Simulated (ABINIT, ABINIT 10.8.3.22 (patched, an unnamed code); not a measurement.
**AlN (P6_3/mmc): changed settings of a GW run in ABINIT**

A base run on AlN (P6_3/mmc), then changed inputs.

Calculated with ABINIT 10.8.3.22 (patched build); LDA and many-body steps on it, plane waves.

## Step 1: The structure

It takes space group P6_3/mmc (No. 194, hexagonal). The conventional cell has a = 3.312 Å, b = 3.312 Å, c = 4.188 Å, α = 90.00°, β = 90.00°, γ = 120.00°. Nearest to Al lie 5 N at 1.91 to 2.09 Å. Nearest to N lie 5 Al at 1.91 to 2.09 Å. Farther neighbours and most contacts between anions are not listed.

Coordinates:

```cif
data_structure
_symmetry_space_group_name_H-M 'P 1'
_symmetry_Int_Tables_number 1
_cell_length_a 3.3121
_cell_length_b 3.3121
_cell_length_c 4.1876
_cell_angle_alpha 90.000
_cell_angle_beta 90.000
_cell_angle_gamma 120.000
_cell_volume 39.78
loop_
_atom_site_label
_atom_site_type_symbol
_atom_site_fract_x
_atom_site_fract_y
_atom_site_fract_z
_atom_site_occupancy
Al1 Al 0.33333 0.66667 0.75000 1
Al2 Al 0.66667 0.33333 0.25000 1
N3 N 0.33333 0.66667 0.25000 1
N4 N 0.66667 0.33333 0.75000 1
```

The cell and positions are those that the Materials Project relaxed with its own functionals (PBE, PBE+U or r2SCAN), kept fixed. This is not the form that AlN usually takes at ambient conditions.

## Step 2: Screening, 3×3×2 mesh, 34 bands, screening to 114.3 eV

This step: ABINIT 10.8.3.22 (patched build); RPA screening on LDA, plane waves, norm-conserving pseudopotentials.

The RPA dielectric matrix is built and inverted for each q.

The input, run.abi:

```
acell 3*1.0 Angstrom
rprim 
  3.312115741816 -0.000000000004 0.000000000000
  -1.656057870905 2.868376372688 0.000000000000
  0.000000000000 0.000000000000 4.187563000000
ntypat 2
znucl 13 7
natom 4
typat 1 1 2 2
xred 
  0.333333333333 0.666666666667 0.750000000000
  0.666666666667 0.333333333333 0.250000000000
  0.333333333333 0.666666666667 0.250000000000
  0.666666666667 0.333333333333 0.750000000000
pp_dirpath "pseudos"
pseudos "Al.upf, N.upf"
ecut 36
ngkpt 3 3 2
nshiftk 1
shiftk 0 0 0
kptopt 1
chksymbreak 0
istwfk *1
occopt 1
irdwfk 1
optdriver 3
nband 34
ecuteps 4.2
inclvkb 2
awtr 1
symchi 1
indata_prefix "in"
outdata_prefix "out"
tmpdata_prefix "tmp"
```

Started as:

```
$ abinit run.abi > log
```

Log:

```text
.Version 10.8.3.22 of ABINIT. v10.8.2 released Aug 2026.

 Symmetries : space group P6_3/m m c (#194); Bravais hP (primitive hexag.)
[... echo of the input left out ...]
== DATASET  1 ==================================================================
-   mpi_nproc: 1, omp_nthreads: -1 (-1 if OMP is not activated)

--- !DatasetInfo
iteration_state: {dtset: 1, }
dimensions: {natom: 4, nkpt: 6, mband: 34, nsppol: 1, nspinor: 1, nspden: 1, mpw: 2794, }
cutoff_energies: {ecut:  36.0, pawecutdg:  -1.0, }
electrons: {nelect:   1.60000000E+01, charge:   0.00000000E+00, occopt:   1.00000000E+00, tsmear:   1.00000000E-02, }

 SCREENING: Calculation of the susceptibility and dielectric matrices

 Based on a program developped by R.W. Godby, V. Olevano, G. Onida, and L. Reining.
 Incorporated in ABINIT by V. Olevano, G.-M. Rignanese, and M. Torrent.
.Using double precision arithmetic ; gwpc =  8

[... cell and pseudopotentials left out ...]
--------------------------------------------------------------------------------

 ==== K-mesh for the wavefunctions ====
 Number of points in the irreducible wedge :     6
[... list of points left out ...]
 Together with 24 symmetry operations and time-reversal symmetry
 yields    18 points in the full Brillouin Zone.

 ==== Q-mesh for the screening function ====
 Number of points in the irreducible wedge :     6
[... list of points left out ...]
 Together with 24 symmetry operations and time-reversal symmetry
 yields    18 points in the full Brillouin Zone.

 setmesh: FFT mesh size selected  =    20x   20x   30
          total number of points  =        12000

 vcoul_init : cutoff-mode = AUXILIARY_FUNCTION
 q-points for optical limit:   1
     1)      0.000010    0.000020    0.000030

- screening: taking advantage of time-reversal symmetry
- Maximum band index for partially occupied states nbvw = 8
- Remaining bands to be divided among processors   nbcw = 26
- Number of bands treated by each node ~26

 Number of electrons calculated from density =   16.0000; Expected =   16.0000
 average of density, n =  0.059596
 r_s =    1.5882
 omega_plasma =   23.5486 [eV]

 calculating chi0 at frequencies [eV] :
  1    0.000000E+00    0.000000E+00
  2    0.000000E+00    2.354864E+01

--------------------------------------------------------------------------------
  q-point number  1        q = ( 0.000000, 0.000000, 0.000000) [r.l.u.]
--------------------------------------------------------------------------------
[... chi0 elements left out ...]
 For q-point:  0.000010 0.000020 0.000030
  dielectric constant =   4.8949
  dielectric constant without local fields =   5.3405

  Average fulfillment of the sum rule on Im[epsilon] for q-point    1 :     42.78  [%]
[... wings left out ...]
  q-point number  2        q = ( 0.333333, 0.000000, 0.000000) [r.l.u.]
--------------------------------------------------------------------------------
[... chi0 elements left out ...]
  Average fulfillment of the sum rule on Im[epsilon] for q-point    2 :     59.39  [%]

 [... 4 further q-points ...]
```

Run time: 4.6 s. Hardware: 1 MPI rank of Arm Neoverse V2, shared host; peak memory 0.12 GiB.

Numbers from this step:

```yaml
eps_infinity_with_local_fields_on_this_mesh_along_the_program_s_q_direction: 4.895
the_same_without_local_fields: 5.340
plasma_frequency: 23.55 eV
plane_waves_in_the_screening_matrix: 109
```

Local fields lower ε∞ by 8 %. On a Γ-centred mesh this coarse the value itself is usually too large, while a short band sum pulls it down.

## Step 3: Base

The self-energy is evaluated for the states that the input lists, and the levels follow from it, in one-shot runs by the linearised quasiparticle equation.

This step: G0W0 on LDA, plane waves, norm-conserving pseudopotentials.

Changes to run.abi since step 2:

```diff
@@ -25,8 +25,15 @@
 irdwfk 1
-optdriver 3
+optdriver 4
 nband 34
+gwcalctyp 0
+ecutsigx 36
+symsigma 1
+nkptgw 1
+kptgw 
+  0.0000000000 0.0000000000 0.0000000000
+bdgw 
+  6 10
 ecuteps 4.2
-inclvkb 2
-awtr 1
-symchi 1
+irdscr 1
+ppmodel 1
 indata_prefix "in"
```

Started as:

```
$ abinit run.abi > log
```

Log:

```text
.Version 10.8.3.22 of ABINIT. v10.8.2 released Aug 2026.

 Symmetries : space group P6_3/m m c (#194); Bravais hP (primitive hexag.)
[... echo of the input left out ...]
== DATASET  1 ==================================================================
-   mpi_nproc: 1, omp_nthreads: -1 (-1 if OMP is not activated)

--- !DatasetInfo
iteration_state: {dtset: 1, }
dimensions: {natom: 4, nkpt: 6, mband: 34, nsppol: 1, nspinor: 1, nspden: 1, mpw: 2794, }
cutoff_energies: {ecut:  36.0, pawecutdg:  -1.0, }
electrons: {nelect:   1.60000000E+01, charge:   0.00000000E+00, occopt:   1.00000000E+00, tsmear:   1.00000000E-02, }

 SIGMA: Calculation of the GW corrections

 Based on a program developped by R.W. Godby, V. Olevano, G. Onida, and L. Reining.
 Incorporated in ABINIT by V. Olevano, G.-M. Rignanese, and M. Torrent.
.Using double precision arithmetic ; gwpc =  8

[... cell and pseudopotentials left out ...]
--------------------------------------------------------------------------------

 ==== K-mesh for the wavefunctions ====
 Number of points in the irreducible wedge :     6
[... list of points left out ...]
 Together with 24 symmetry operations and time-reversal symmetry
 yields    18 points in the full Brillouin Zone.

 ==== Q-mesh for screening function ====
 Number of points in the irreducible wedge :     6
[... list of points left out ...]
 Together with 24 symmetry operations and time-reversal symmetry
 yields    18 points in the full Brillouin Zone.

 vcoul_init : cutoff-mode = AUXILIARY_FUNCTION
 q-points for optical limit:   1
     1)      0.000010    0.000020    0.000030
 setmesh: FFT mesh size selected  =    36x   36x   48
          total number of points  =        62208

 Number of electrons calculated from density =   16.0000; Expected =   16.0000
 average of density, n =  0.059596
 r_s =    1.5882
 omega_plasma =   23.5486 [eV]

 === KS Band Gaps ===
  >>>> For spin  1
   Minimum direct gap =   3.2978 [eV], located at k-point      :   0.0000  0.0000  0.0000
   Fundamental gap    =   3.2978 [eV], Top of valence bands at :   0.0000  0.0000  0.0000
                                       Bottom of conduction at :   0.0000  0.0000  0.0000
 SIGMA fundamental parameters:
 PLASMON POLE MODEL  1
 number of plane-waves for SigmaX                 2763
 number of plane-waves for SigmaC and W            109
 number of plane-waves for wavefunctions          2763
 number of bands                                    34
 number of independent spin polarizations            1
 number of spinorial components                      1
 number of k-points in IBZ                           6
 number of q-points in IBZ                           6
 number of symmetry operations                      24
 number of k-points in BZ                           18
 number of q-points in BZ                           18
 number of frequencies for dSigma/dE                 9
 frequency step for dSigma/dE [eV]                0.25
 number of omega for Sigma on real axis              0
 max omega for Sigma on real axis  [eV]           0.00
 zcut for avoiding poles [eV]                     0.10

 EPSILON^-1 parameters (SCR file):
 dimension of the eps^-1 matrix on file            109
 dimension of the eps^-1 matrix used               109
 number of plane-waves for wavefunctions          2763
 number of bands                                    34
 number of q-points in IBZ                           6
 number of frequencies                               2
 number of real frequencies                          1
 number of imag frequencies                          1

 matrix elements of self-energy operator (all in [eV])

 Perturbative Calculation

--- !SelfEnergy_ee
iteration_state: {dtset: 1, }
kpoint     : [   0.000,    0.000,    0.000, ]
spin       : 1
KS_gap     :    3.298
QP_gap     :    4.402
Delta_QP_KS:    1.104
data: !SigmaeeData |
     Band     E0 <VxcDFT>   SigX SigC(E0)      Z dSigC/dE  Sig(E)    E-E0       E
        6   5.877 -16.550 -20.610   3.846   0.796  -0.257 -16.720  -0.171   5.706
        7   5.877 -16.550 -20.610   3.846   0.796  -0.257 -16.720  -0.171   5.706
        8   7.479 -17.371 -20.916   3.674   0.799  -0.251 -17.268   0.103   7.582
        9  10.777 -12.544  -7.617  -3.457   0.821  -0.217 -11.337   1.207  11.984
       10  11.740 -10.531  -5.315  -3.698   0.834  -0.200  -9.265   1.265  13.005

== END DATASET(S) ==============================================================
================================================================================

 -outvars: echo values of variables after computation  --------
           etotal      0.0000000000E+00
            nband          34
             nkpt           6
          spgroup         194
 [... the other variables as echoed above ...]

 Calculation completed.
```

Run time: 2.3 s. Hardware: 1 MPI rank; peak memory 0.13 GiB.

Numbers from this step:

| Item | Value |
| --- | --- |
| G0W0 gap on the points computed | 4.402 eV |
| starting gap on the mesh | 3.298 eV |
| k of the valence top | 0, 0, 0 |
| k of the conduction bottom | 0, 0, 0 |
| Z at the valence top | 0.799 |
| Z at the conduction bottom | 0.821 |
| least direct G0W0 gap on the computed points | 4.402 eV |

The gap on the mesh goes from 3.30 eV to 4.40 eV, a correction of +1.10 eV.

## Step 4: Smaller part of the screening matrix

Changes to run.abi since step 3:

```diff
@@ -35,3 +35,3 @@
   6 10
-ecuteps 4.2
+ecuteps 2.1
 irdscr 1
```

Started as:

```
$ abinit run.abi > log
```

Log:

```text
.Version 10.8.3.22 of ABINIT. v10.8.2 released Aug 2026.

 Symmetries : space group P6_3/m m c (#194); Bravais hP (primitive hexag.)
[... echo of the input left out ...]
== DATASET  1 ==================================================================
-   mpi_nproc: 1, omp_nthreads: -1 (-1 if OMP is not activated)

--- !DatasetInfo
iteration_state: {dtset: 1, }
dimensions: {natom: 4, nkpt: 6, mband: 34, nsppol: 1, nspinor: 1, nspden: 1, mpw: 2794, }
cutoff_energies: {ecut:  36.0, pawecutdg:  -1.0, }
electrons: {nelect:   1.60000000E+01, charge:   0.00000000E+00, occopt:   1.00000000E+00, tsmear:   1.00000000E-02, }

 SIGMA: Calculation of the GW corrections

 Based on a program developped by R.W. Godby, V. Olevano, G. Onida, and L. Reining.
 Incorporated in ABINIT by V. Olevano, G.-M. Rignanese, and M. Torrent.
.Using double precision arithmetic ; gwpc =  8

[... cell and pseudopotentials left out ...]
--------------------------------------------------------------------------------

 ==== K-mesh for the wavefunctions ====
 Number of points in the irreducible wedge :     6
[... list of points left out ...]
 Together with 24 symmetry operations and time-reversal symmetry
 yields    18 points in the full Brillouin Zone.

 ==== Q-mesh for screening function ====
 Number of points in the irreducible wedge :     6
[... list of points left out ...]
 Together with 24 symmetry operations and time-reversal symmetry
 yields    18 points in the full Brillouin Zone.

 vcoul_init : cutoff-mode = AUXILIARY_FUNCTION
 q-points for optical limit:   1
     1)      0.000010    0.000020    0.000030
 setmesh: FFT mesh size selected  =    36x   36x   48
          total number of points  =        62208

 Number of electrons calculated from density =   16.0000; Expected =   16.0000
[...]
number of q-points in IBZ                           6
 number of symmetry operations                      24
 number of k-points in BZ                           18
 number of q-points in BZ                           18
 number of frequencies for dSigma/dE                 9
 frequency step for dSigma/dE [eV]                0.25
 number of omega for Sigma on real axis              0
 max omega for Sigma on real axis  [eV]           0.00
 zcut for avoiding poles [eV]                     0.10

 EPSILON^-1 parameters (SCR file):
 dimension of the eps^-1 matrix on file            109
 dimension of the eps^-1 matrix used                41
 number of plane-waves for wavefunctions          2763
 number of bands                                    34
 number of q-points in IBZ                           6
 number of frequencies                               2
 number of real frequencies                          1
 number of imag frequencies                          1

 matrix elements of self-energy operator (all in [eV])

 Perturbative Calculation

--- !SelfEnergy_ee
iteration_state: {dtset: 1, }
kpoint     : [   0.000,    0.000,    0.000, ]
spin       : 1
KS_gap     :    3.298
QP_gap     :    4.326
Delta_QP_KS:    1.029
data: !SigmaeeData |
     Band     E0 <VxcDFT>   SigX SigC(E0)      Z dSigC/dE  Sig(E)    E-E0       E
        6   5.877 -16.550 -20.610   3.814   0.807  -0.239 -16.748  -0.198   5.678
        7   5.877 -16.550 -20.610   3.814   0.807  -0.239 -16.748  -0.198   5.678
        8   7.479 -17.371 -20.916   3.602   0.814  -0.229 -17.324   0.047   7.526
        9  10.777 -12.544  -7.617  -3.632   0.831  -0.204 -11.469   1.075  11.852
       10  11.740 -10.531  -5.315  -3.722   0.837  -0.194  -9.280   1.251  12.990

== END DATASET(S) ==============================================================
================================================================================

 -outvars: echo values of variables after computation  --------
           etotal      0.0000000000E+00
            nband          34
             nkpt           6
          spgroup         194
 [... the other variables as echoed above ...]

 Calculation completed.
```

It took 2 s on 1 MPI rank; peak memory 0.13 GiB.

This step gave:

```
G0W0 gap on the points computed              : 4.326 eV
starting gap on the mesh                     : 3.298 eV
k of the valence top                         : 0, 0, 0
k of the conduction bottom                   : 0, 0, 0
Z at the valence top                         : 0.814
Z at the conduction bottom                   : 0.831
least direct G0W0 gap on the computed points : 4.326 eV
```

## Step 5: Another k mesh than the file's

Changes to run.abi since step 4:

```diff
@@ -17,3 +17,3 @@
 ecut 36
-ngkpt 3 3 2
+ngkpt 4 4 3
 nshiftk 1
@@ -35,3 +35,3 @@
   6 10
-ecuteps 2.1
+ecuteps 4.2
 irdscr 1
```

Started as:

```
$ abinit run.abi > log
```

Log:

```text
.Version 10.8.3.22 of ABINIT. v10.8.2 released Aug 2026.

 Symmetries : space group P6_3/m m c (#194); Bravais hP (primitive hexag.)
================================================================================
 Values of the parameters that define the memory need of the present run
     intxc =       0    ionmov =       0      iscf =       7    lmnmax =       6
     lnmax =       6     mgfft =      45  mpssoang =       3    mqgrid =    3001
     natom =       4  nloc_mem =       1    nspden =       1   nspinor =       1
    nsppol =       1      nsym =      24    n1xccc =    2501    ntypat =       2
    occopt =       1   xclevel =       1
-    mband =          34        mffmem =           1         mkmem =           8
       mpw =        2800          nfft =       58320          nkpt =           8
================================================================================
  Rough estimation (10% accuracy) of disk space for files :
================================================================================

--------------------------------------------------------------------------------
------------- Echo of variables that govern the present computation ------------
--------------------------------------------------------------------------------
 -outvars: echo values of preprocessed input variables --------
            acell      1.8897261259E+00  1.8897261259E+00  1.8897261259E+00 Bohr

             bdgw           6      10
      chksymbreak           0
             ecut      3.60000000E+01 Hartree
          ecuteps      4.20000000E+00 Hartree
         ecutsigx      3.60000000E+01 Hartree
          ecutwfn      3.60000000E+01 Hartree
-          fftalg         112
           irdscr           1
           irdwfk           1

              ixc       -1012
[...]
SIGMA: Calculation of the GW corrections

 Based on a program developped by R.W. Godby, V. Olevano, G. Onida, and L. Reining.
 Incorporated in ABINIT by V. Olevano, G.-M. Rignanese, and M. Torrent.
.Using double precision arithmetic ; gwpc =  8

 Real(R)+Recip(G) space primitive vectors, cartesian coordinates (Bohr,Bohr^-1):
 R(1)=  6.2589916  0.0000000  0.0000000  G(1)=  0.1597701  0.0922433  0.0000000
 R(2)= -3.1294958  5.4204458  0.0000000  G(2)=  0.0000000  0.1844867  0.0000000
 R(3)=  0.0000000  0.0000000  7.9133472  G(3)=  0.0000000  0.0000000  0.1263688
 Unit cell volume ucvol=  2.6847237E+02 bohr^3
 Angles (23,13,12)=  9.00000000E+01  9.00000000E+01  1.20000000E+02 degrees

--- Pseudopotential description ------------------------------------------------
- Al Generated using ONCVPSP code by D. R. Hamann
- 13.00000   3.00000  180309                  znucl, zion, pspdat
12 -1012 2 -1 1854                            pspcod,pspxc,lmax,lloc,mmax
     nproj     2     2     2
  pspatm : epsatm=    0.57439143
         --- l  ekb(1:nproj) -->
[...]
pspatm: atomic psp has been read  and splines computed

- N Generated using ONCVPSP code by D. R. Hamann
-  7.00000   5.00000  180309                  znucl, zion, pspdat
12 -1012 1 -1 1058                            pspcod,pspxc,lmax,lloc,mmax
     nproj     2     2     0
  pspatm : epsatm=    5.30777321
         --- l  ekb(1:nproj) -->
             0    7.408032    0.617798
             1   -4.361519   -1.032581
 pspatm: atomic psp has been read  and splines computed

   1.88229268E+02                                ecore*ucvol(ha*bohr**3)
--------------------------------------------------------------------------------

--- !ERROR
message: |
    Cannot continue, basic dimensions/parameters reported in the header do not agree with input file.
    Check consistency between the content of the WFK external file and the input file.

--- from the log ---
Cannot continue, basic dimensions/parameters reported in the header do not agree with input file.
    Check consistency between the content of the WFK external file and the input file.
```

It took 1.1 s on 1 MPI rank; peak memory 0.05 GiB.

The run stopped with an error after 1.1 s.

The program's words: Cannot continue, basic dimensions/parameters reported in the header do not agree with input file. Check consistency between the content of the WFK external file and the input file.

The fault put into this input: another k mesh than the file's.

## Step 6: The runs together

Times are wall times on 1 MPI rank of Arm Neoverse V2, shared host, good to a factor of about two. A run's time includes the screening step that it read.

```tsv
run	mesh	bands	screening cutoff (eV)	DFT gap (eV)	gap on the mesh (eV)	direct (eV)	ε∞ used	time
base	3×3×2	34	114.3	3.298	4.402	4.402	4.89	6.8 s
smaller part of the screening matrix	3×3×2	34	57.1	3.298	4.326	4.326	4.89	6.5 s
```

## Step 7: What came out

| Property | Result |
| --- | --- |
| base | 4.402 eV |
| smaller part of the screening matrix | 4.326 eV |
| known limits | not at the basis limit; coarse k mesh |

Smaller part of the screening matrix: −0.076 eV against base (keys changed: ecuteps). Bands and cutoff are finite, so the gap is not at the basis limit. The miss can reach some tenths of an eV and take either sign; the mesh is an error of its own. In the G0W0 runs levels were corrected at 1 k point alone, so a gap called «on the mesh» is the least over those, and an edge elsewhere would be missed. The 3×3×2 mesh is coarse for this cell, which bears on the long-range parts of exchange and screening.

[Paths, hosts, dates, memory and timing lines, banners, echoed tables and standing remarks are left out of the program output.]

[Logs are printed without paths, hosts, clocks, repeated set-up lines and the standing remarks that a program may print on its own settings, such as how far it seeks lower states.]

[Runs of the session that timed out or met a known fault of the program may be left out.]

[Hosts, paths, dates, database ids (printed as entryN), source tags and the programs' standing remarks are cut or masked in the printed files.]

[G0W0 gaps are taken among the corrected bands and points alone; a level outside them can change the order at an edge.]

[Where the unnamed code stands beside ABINIT at settings called matched, ABINIT's density can come from a denser mesh and the files from another edition; pairs whose starting gaps differed by over 0.03 eV were left out, so agreement reads better than it is.]
